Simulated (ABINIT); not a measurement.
## InP (F-43m): changed settings of a GW run in ABINIT

A base run on InP (F-43m), then changed inputs.

Method: PBE and many-body steps on it, plane waves, in ABINIT 10.8.3.

Report form: the programs' logs are mostly left out.

The database entry behind the starting cell differs from later determinations by our own check (0.1 to 0.3 % short, probably kX units), so it need not match the best structure at ambient conditions.

## 1. Starting point

It takes space group F-43m (No. 216, cubic). The conventional cell has a = 5.861 Å, b = 5.861 Å, c = 5.861 Å, α = 90.00°, β = 90.00°, γ = 90.00°. Nearest to In lie 4 P at 2.54 Å. Nearest to P lie 4 In at 2.54 Å. Farther neighbours are not listed.

Structure file:

```cif
data_structure
_symmetry_space_group_name_H-M 'F-43m'
_symmetry_Int_Tables_number 216
_cell_length_a 5.8610
_cell_length_b 5.8610
_cell_length_c 5.8610
_cell_angle_alpha 90.000
_cell_angle_beta 90.000
_cell_angle_gamma 90.000
_cell_volume 201.33
loop_
_atom_site_label
_atom_site_type_symbol
_atom_site_symmetry_multiplicity
_atom_site_Wyckoff_symbol
_atom_site_fract_x
_atom_site_fract_y
_atom_site_fract_z
_atom_site_occupancy
In1 In 4 a 0.00000 0.00000 0.00000 1
P1 P 4 d 0.25000 0.25000 0.75000 1
```

The cell and positions come from the Crystallography Open Database and are kept as given unless a step says otherwise.

## 2. Screening, 6×6×6 mesh, 159 bands, screening to 190.5 eV

This step: ABINIT 10.8.3; RPA screening on PBE, plane waves, norm-conserving pseudopotentials.

The RPA dielectric matrix is built and inverted for each q.

Input file run.abi:

```
acell 3*1.0 Angstrom
rprim 
  0.000000000000 2.930500000000 2.930500000000
  2.930500000000 -0.000000000000 2.930500000000
  2.930500000000 2.930500000000 0.000000000000
ntypat 2
znucl 49 15
natom 2
typat 1 2
xred 
  0.000000000000 0.000000000000 0.000000000000
  0.250000000000 0.250000000000 0.250000000000
pp_dirpath "pseudos"
pseudos "In.upf, P.upf"
ecut 31
ngkpt 6 6 6
nshiftk 1
shiftk 0 0 0
kptopt 1
chksymbreak 0
istwfk *1
occopt 1
irdwfk 1
optdriver 3
nband 159
ecuteps 7
inclvkb 2
awtr 1
symchi 1
indata_prefix "in"
outdata_prefix "out"
tmpdata_prefix "tmp"
```

Started as:

```console
$ OMP_NUM_THREADS=1 mpirun -n 4 abinit run.abi > log
```

The job ended after 2.4 min (4 MPI ranks of AMD EPYC 9R14 (Zen 4), shared host; peak memory 1.8 GiB; 9.8 min of CPU time).

Numbers from this step:

```
ε∞ with local fields, on this mesh, along the program's q direction : 19.85
the same without local fields                                       : 21.09
plasma frequency                                                    : 22.21 eV
plane waves in the screening matrix                                 : 307
```

Local fields lower ε∞ by 6 %.

## 3. Base

The self-energy is evaluated for the states that the input lists, and the levels follow from it, in one-shot runs by the linearised quasiparticle equation.

This step: G0W0 on PBE, plane waves, norm-conserving pseudopotentials.

Changes to run.abi since step 2:

```diff
@@ -23,8 +23,15 @@
 irdwfk 1
-optdriver 3
+optdriver 4
 nband 159
+gwcalctyp 0
+ecutsigx 31
+symsigma 1
+nkptgw 1
+kptgw 
+  0.0000000000 0.0000000000 0.0000000000
+bdgw 
+  7 13
 ecuteps 7
-inclvkb 2
-awtr 1
-symchi 1
+irdscr 1
+ppmodel 1
 indata_prefix "in"
```

Run time: 21 s. Hardware: 4 MPI ranks; peak memory 1.8 GiB; 84 s of CPU time.

This step gave:

```yaml
g0w0_gap_on_the_points_computed: 1.047 eV
starting_gap_on_the_mesh: 0.7094 eV
k_of_the_valence_top: 0, 0, 0
k_of_the_conduction_bottom: 0, 0, 0
z_at_the_valence_top: 0.772
z_at_the_conduction_bottom: 0.786
least_direct_g0w0_gap_on_the_computed_points: 1.047 eV
```

The gap on the mesh goes from 0.71 eV to 1.05 eV, a correction of +0.34 eV.

## 4. Coulomb singularity

Changes to run.abi since step 3:

```diff
@@ -36,2 +36,3 @@
 ppmodel 1
+gw_icutcoul 3
 indata_prefix "in"
```

Run time: 21 s. Hardware: 4 MPI ranks; peak memory 1.8 GiB.

This step gave:

| Item | Value |
| --- | --- |
| G0W0 gap on the points computed | 1.039 eV |
| starting gap on the mesh | 0.7094 eV |
| k of the valence top | 0, 0, 0 |
| k of the conduction bottom | 0, 0, 0 |
| Z at the valence top | 0.778 |
| Z at the conduction bottom | 0.792 |
| least direct G0W0 gap on the computed points | 1.039 eV |

Against G0W0 in ABINIT (6×6×6 mesh, 159 bands, screening to 190.5 eV, Godby-Needs plasmon pole), the gap moves by −0.008 eV.

## 5. Side by side

Times are wall times on 4 MPI ranks of AMD EPYC 9R14 (Zen 4), shared host, good to a factor of about two. A run's time includes the screening step that it read.

| run | mesh | bands | screening cutoff (eV) | DFT gap (eV) | gap on the mesh (eV) | direct (eV) | ε∞ used | time |
| --- | --- | --- | --- | --- | --- | --- | --- | --- |
| base | 6×6×6 | 159 | 190.5 | 0.709 | 1.047 | 1.047 | 19.85 | 2.8 min |
| Coulomb singularity | 6×6×6 | 159 | 190.5 | 0.709 | 1.039 | 1.039 | 19.85 | 2.8 min |

## 6. Results

* base: 1.047 eV
* Coulomb singularity: 1.039 eV
* known limits: not at the basis limit; exchange with frozen shells missing; no spin-orbit coupling

**Reading.** Coulomb singularity: −0.008 eV against base (keys changed: gw_icutcoul). Bands and cutoff are finite, so the gap is not at the basis limit. The miss can reach some tenths of an eV and take either sign; the mesh is an error of its own. In the G0W0 runs levels were corrected at 1 k point alone, so a gap called «on the mesh» is the least over those, and an edge elsewhere would be missed. The norm-conserving file of at least one element keeps a d shell over frozen s and p shells of the same row. Exchange with those shells is missing from the self-energy, an error of 0.3 to 0.9 eV in cases checked, whose sign depends on which edge lies on those atoms. The many-body steps are scalar-relativistic: spin-orbit coupling is not in them.

[Paths, hosts, dates, memory and timing lines, banners, echoed tables and standing remarks are left out of the program output.]

[Logs are printed without paths, hosts, clocks, repeated set-up lines and the standing remarks that a program may print on its own settings, such as how far it seeks lower states.]

[Runs of the session that timed out or met a known fault of the program may be left out.]

[Hosts, paths, dates, database ids (printed as entryN), source tags and the programs' standing remarks are cut or masked in the printed files.]

[G0W0 gaps are taken among the corrected bands and points alone; a level outside them can change the order at an edge.]

[Where the unnamed code stands beside ABINIT at settings called matched, ABINIT's density can come from a denser mesh and the files from another edition; pairs whose starting gaps differed by over 0.03 eV were left out, so agreement reads better than it is.]
